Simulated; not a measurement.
In doubt: masses and optical values from hybrid runs of this build are listed as unsure, which bears on the screening that GW takes from such a start.

Two G0W0 runs on MgSiP2 (I-42d).

```
Mg Si P
1.0
    -2.86050    2.86050    5.04750
     2.86050   -2.86050    5.04750
     2.86050    2.86050   -5.04750
Mg Si P
2 2 4
Direct
  0.50000 0.50000 0.00000
  0.25000 0.75000 0.50000
  0.00000 0.00000 0.00000
  0.75000 0.25000 0.50000
  0.37500 0.33288 0.45788
  0.66712 0.12500 0.04212
  0.87500 0.91712 0.54212
  0.08288 0.62500 0.95788
```

Geometry: measured cell, ions relaxed with LDA. The runs that relaxed it are not among those shown.

The first (start HSE06, 4×4×4 mesh, 456 empty bands, screening to 114 eV, PAW set soft_1 files; 1 × NVIDIA GB200 with 24 threads of Arm Neoverse V2, shared host) gave, on its mesh: starting gap 1.93 eV, G0W0 gap 2.22 eV, RPA ε∞ (mean) 6.33, 25 s.

The second gave: starting gap 2.60 eV, G0W0 gap 2.40 eV, RPA ε∞ (mean) 5.68, 24 s.

Q: What was changed in the input? Choose among start, files, mesh, bands and cutoff, frequency model or another key.

Changed: start from HSE06 to PBE0. A jump of this size in the start, with ε∞ moving the other way, marks another functional. Other changes could give like numbers; this is the one that was made.

Limits: not at the basis limit.

[Paths, hosts, dates, memory and timing lines, banners, echoed tables and standing remarks are left out of the program output.]

[Logs are printed without paths, hosts, clocks, repeated set-up lines and the standing remarks that a program may print on its own settings, such as how far it seeks lower states.]

[Runs of the session that timed out or met a known fault of the program may be left out.]

[Cells called generated may have been cut or substituted from an entry of the Crystallography Open Database or the Materials Project.]

[Hosts, paths, dates, database ids (printed as entryN), source tags and the programs' standing remarks are cut or masked in the printed files.]
